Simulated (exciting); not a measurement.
The C K edge of atom 7 in Li2CO3, space group P6_3/mcm, with 3 O at 1.30 Å (trigonal planar, site symmetry -62m), was computed at 3 levels: exchange and screened direct term (singlet BSE), exchange term alone (RPA) and independent particles. Common settings: exciting, all-electron LAPW+lo, LDA, 3×3×3 shifted k points, 31 conduction bands, |G+q| up to 3 bohr⁻¹, full RPA screening with nempty = 59, Lorentzian half width 0.45 eV.

Energy from the Kohn–Sham onset, core level to the lowest empty state found on the meshes used; all runs on one relative scale:

```tsv
E (eV)	run 1	run 2	run 3
-8.5	0.00	0.03	0.00
-8.0	0.00	0.04	0.00
-7.5	0.00	0.06	0.00
-7.0	0.01	0.10	0.01
-6.5	0.01	0.19	0.01
-6.0	0.01	0.47	0.01
-5.5	0.01	1.25	0.01
-5.0	0.01	0.80	0.01
-4.5	0.01	0.29	0.01
-4.0	0.01	0.14	0.01
-3.5	0.01	0.09	0.01
-3.0	0.02	0.06	0.01
-2.5	0.02	0.05	0.02
-2.0	0.03	0.04	0.02
-1.5	0.04	0.05	0.03
-1.0	0.06	0.06	0.04
-0.5	0.10	0.08	0.07
0.0	0.23	0.08	0.15
0.5	0.44	0.09	0.32
1.0	0.46	0.12	0.37
1.5	0.42	0.15	0.43
2.0	0.34	0.26	0.33
2.5	0.49	0.59	0.55
3.0	0.24	1.27	0.34
3.5	0.12	1.49	0.16
4.0	0.11	1.15	0.13
4.5	0.10	0.50	0.11
5.0	0.07	0.38	0.07
5.5	0.07	0.34	0.07
6.0	0.10	0.30	0.09
6.5	0.16	0.24	0.15
7.0	0.20	0.21	0.18
7.5	0.26	0.18	0.23
8.0	0.24	0.17	0.22
8.5	0.26	0.19	0.23
9.0	0.36	0.17	0.31
9.5	0.42	0.16	0.37
10.0	0.41	0.14	0.37
10.5	0.37	0.11	0.34
11.0	0.35	0.09	0.32
11.5	0.41	0.09	0.35
12.0	0.57	0.09	0.48
12.5	0.76	0.08	0.67
13.0	0.70	0.07	0.72
13.5	0.55	0.06	0.57
14.0	0.65	0.06	0.66
14.5	0.68	0.06	0.81
15.0	0.47	0.07	0.62
15.5	0.30	0.08	0.39
```

Which run is which, and why?

Run 1: independent particles; highest local maximum in the window at 12.7 eV. Run 2: exchange and screened direct term (singlet BSE); highest local maximum in the window at 3.6 eV. Run 3: exchange term alone (RPA); highest local maximum in the window at 14.5 eV. The attractive direct term pulls weight down: the curves pass 0.24 at 0.0, -6.3 and 0.3 eV in the order of the runs. Fine structure above the first lines is partly noise of the 27-point mesh. Exchange alone moves the bare spectrum by 16 % r.m.s., towards higher energy.

Measured cost of this study's runs, whether or not they are used above (exciting, LDA, LAPW, Li2CO3, 12 atoms), on shared hosts:

| run | k-mesh | empty bands | hardware | runs | wall time |
| --- | --- | --- | --- | --- | --- |
| SCF | 4×4×3 | – | 2 MPI ranks of Arm Neoverse V2 | 2 | 8 to 8.3 min each |
| core-level BSE | 3×3×3 | 31 | 2 MPI ranks of Arm Neoverse V2 | 1 | 26 min |
| independent-particle core spectrum, from stored matrix elements | 3×3×3 | 31 | 2 threads of Arm Neoverse V2 | 1 | 1.5 s |
| core-level BSE without the direct term, from stored matrix elements | 3×3×3 | 31 | 2 threads of Arm Neoverse V2 | 1 | 6 s |

Each time is that of one step. Some steps read the files of earlier runs, which need not all be listed here.

[Banner, clock and machine lines of the logs are left out without a mark of their own.]

[Logs are printed without paths, hosts, clocks, repeated set-up lines and the standing remarks that a program may print on its own settings, such as how far it seeks lower states.]

[Hosts, paths, dates, database ids (printed as entryN), source tags and the programs' standing remarks are cut or masked in the printed files.]
